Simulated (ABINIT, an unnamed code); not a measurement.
# LaAlH6 (R-3m): G0W0 on several meshes in ABINIT, part 2 of 2

Wanted: mesh dependence of G0W0 for LaAlH6 (R-3m).

ABINIT 10.8.3.22 (patched build); PBEsol and many-body steps on it, plane waves. Known limits of the many-body steps: not at the basis limit; no spin-orbit coupling; coarse k mesh.

So far. Step 4 (2×2×2): The gap on the mesh goes from 2.30 eV to 3.30 eV, a correction of +1.00 eV. Step 5 (Empty states on the mesh, 4×4×4 mesh, 67 bands): On this mesh the gap is 2.302 eV.

### Step 7. 4×4×4

This step: G0W0 on PBEsol, plane waves, norm-conserving pseudopotentials.

Input file run.abi:

```
acell 3*1.0 Angstrom
rprim 
  3.258000458606 1.881007441796 2.097130288200
  -3.258000458606 1.881007441796 2.097130288200
  -0.000000000000 -3.762014883593 2.097130288200
ntypat 3
znucl 57 13 1
natom 8
typat 1 2 3 3 3 3 3 3
xred 
  0.500000000000 0.500000000000 0.500000000000
  0.000000000000 0.000000000000 0.000000000000
  0.939950120000 0.291822870000 0.291822870000
  0.291822870000 0.939950120000 0.291822870000
  0.291822870000 0.291822870000 0.939950120000
  0.060049880000 0.708177130000 0.708177130000
  0.708177130000 0.060049880000 0.708177130000
  0.708177130000 0.708177130000 0.060049880000
pp_dirpath "pseudos"
pseudos "La.upf, Al.upf, H.upf"
ecut 50
ngkpt 4 4 4
nshiftk 1
shiftk 0 0 0
kptopt 1
chksymbreak 0
istwfk *1
occopt 1
irdwfk 1
optdriver 4
nband 61
gwcalctyp 0
ecutsigx 50
symsigma 1
nkptgw 3
kptgw 
  0.5000000000 0.0000000000 0.0000000000
  0.0000000000 0.0000000000 0.0000000000
  0.5000000000 0.2500000000 0.0000000000
bdgw 
  9 12
  8 12
  9 12
ecuteps 4.2
irdscr 1
ppmodel 1
indata_prefix "in"
outdata_prefix "out"
tmpdata_prefix "tmp"
```

Command:

```
> abinit run.abi > log
```

Numbers of over 12 decimals in the logs are rounded to 6 here.

Output:

```text
.Version 10.8.3.22 of ABINIT. v10.8.2 released Aug 2026.

 Symmetries : space group R-3 m (#166); Bravais hR (rhombohedral)
[... echo of the input left out ...]
== DATASET  1 ==================================================================
-   mpi_nproc: 1, omp_nthreads: -1 (-1 if OMP is not activated)

--- !DatasetInfo
iteration_state: {dtset: 1, }
dimensions: {natom: 8, nkpt: 13, mband: 61, nsppol: 1, nspinor: 1, nspden: 1, mpw: 8813, }
cutoff_energies: {ecut:  50.0, pawecutdg:  -1.0, }
electrons: {nelect:   2.00000000E+01, charge:   0.00000000E+00, occopt:   1.00000000E+00, tsmear:   1.00000000E-02, }

 SIGMA: Calculation of the GW corrections

 Based on a program developped by R.W. Godby, V. Olevano, G. Onida, and L. Reining.
 Incorporated in ABINIT by V. Olevano, G.-M. Rignanese, and M. Torrent.
.Using double precision arithmetic ; gwpc =  8

[... cell and pseudopotentials left out ...]
--------------------------------------------------------------------------------

 ==== K-mesh for the wavefunctions ====
 Number of points in the irreducible wedge :    13
[... list of points left out ...]
 Together with 12 symmetry operations and time-reversal symmetry
 yields    64 points in the full Brillouin Zone.

 ==== Q-mesh for screening function ====
 Number of points in the irreducible wedge :    13
[... list of points left out ...]
 Together with 12 symmetry operations and time-reversal symmetry
 yields    64 points in the full Brillouin Zone.

 vcoul_init : cutoff-mode = AUXILIARY_FUNCTION
 q-points for optical limit:   1
     1)      0.000010    0.000020    0.000030
 setmesh: FFT mesh size selected  =    54x   54x   54
          total number of points  =       157464

 Number of electrons calculated from density =   20.0000; Expected =   20.0000
[...]
number of plane-waves for wavefunctions          8773
 number of bands                                    61
 number of q-points in IBZ                          13
 number of frequencies                               2
 number of real frequencies                          1
 number of imag frequencies                          1

 matrix elements of self-energy operator (all in [eV])

 Perturbative Calculation

--- !SelfEnergy_ee
iteration_state: {dtset: 1, }
kpoint     : [   0.500,    0.000,    0.000, ]
spin       : 1
KS_gap     :    3.078
QP_gap     :    4.111
Delta_QP_KS:    1.033
data: !SigmaeeData |
     Band     E0 <VxcDFT>   SigX SigC(E0)      Z dSigC/dE  Sig(E)    E-E0       E
        9   3.401 -12.013 -14.480   2.077   0.778  -0.285 -12.317  -0.303   3.098
       10   3.747 -12.188 -14.626   2.073   0.780  -0.283 -12.473  -0.285   3.462
       11   6.825 -10.184  -5.480  -3.773   0.803  -0.245  -9.436   0.748   7.573
[...]
--- !SelfEnergy_ee
iteration_state: {dtset: 1, }
kpoint     : [   0.000,    0.000,    0.000, ]
spin       : 1
KS_gap     :    3.975
QP_gap     :    5.452
Delta_QP_KS:    1.477
data: !SigmaeeData |
     Band     E0 <VxcDFT>   SigX SigC(E0)      Z dSigC/dE  Sig(E)    E-E0       E
[...]
--- !SelfEnergy_ee
iteration_state: {dtset: 1, }
kpoint     : [   0.500,    0.250,    0.000, ]
spin       : 1
KS_gap     :    2.995
QP_gap     :    4.681
Delta_QP_KS:    1.685
data: !SigmaeeData |
     Band     E0 <VxcDFT>   SigX SigC(E0)      Z dSigC/dE  Sig(E)    E-E0       E
[...]
11   6.475 -10.996  -5.151  -4.241   0.793  -0.261  -9.724   1.272   7.747
       12   6.974 -13.961  -4.053  -6.191   0.751  -0.332 -11.170   2.790   9.764

== END DATASET(S) ==============================================================
================================================================================

 -outvars: echo values of variables after computation  --------
           etotal      0.0000000000E+00
            nband          61
             nkpt          13
          spgroup         166
 [... the other variables as echoed above ...]

 Calculation completed.
```

This step gave:

```yaml
g0w0_gap_on_the_points_computed: 3.445 eV
starting_gap_on_the_mesh: 2.302 eV
k_of_the_valence_top: 0.5, 0, 0
k_of_the_conduction_bottom: 0, 0, 0
z_at_the_valence_top: 0.78
z_at_the_conduction_bottom: 0.806
least_direct_g0w0_gap_on_the_computed_points: 4.111 eV
```

Against G0W0 in ABINIT (2×2×2 mesh, 61 bands, screening to 114.3 eV, Godby-Needs plasmon pole), the gap moves by +0.142 eV.

### Step 8. Side by side

```csv
run,mesh,bands,screening cutoff (eV),DFT gap (eV),gap on the mesh (eV),direct (eV),ε∞ used
2×2×2,2×2×2,61,114.3,2.302,3.303,3.977,8.10
4×4×4,4×4×4,61,114.3,2.302,3.445,4.111,6.19
```

### Step 9. Results

| Quantity | Value |
| --- | --- |
| 2×2×2 | 3.303 eV |
| 4×4×4 | 3.445 eV |
| known limits | not at the basis limit; no spin-orbit coupling; coarse k mesh |

**Reading.** 4×4×4: +0.142 eV against 2×2×2. Bands and cutoff are finite, so the gap is not at the basis limit. The miss can reach some tenths of an eV and take either sign; the mesh is an error of its own. In the G0W0 runs levels were corrected at 3 k points alone, so a gap called «on the mesh» is the least over those, and an edge elsewhere would be missed. The 2×2×2 mesh is coarse for this cell, which bears on the long-range parts of exchange and screening. The many-body steps are scalar-relativistic: spin-orbit coupling is not in them.

[Paths, hosts, dates, memory and timing lines, banners, echoed tables and standing remarks are left out of the program output.]

[Logs are printed without paths, hosts, clocks, repeated set-up lines and the standing remarks that a program may print on its own settings, such as how far it seeks lower states.]

[Runs of the session that timed out or met a known fault of the program may be left out.]

[Hosts, paths, dates, database ids (printed as entryN), source tags and the programs' standing remarks are cut or masked in the printed files.]

[G0W0 gaps are taken among the corrected bands and points alone; a level outside them can change the order at an edge.]

[Where the unnamed code stands beside ABINIT at settings called matched, ABINIT's density can come from a denser mesh and the files from another edition; pairs whose starting gaps differed by over 0.03 eV were left out, so agreement reads better than it is.]
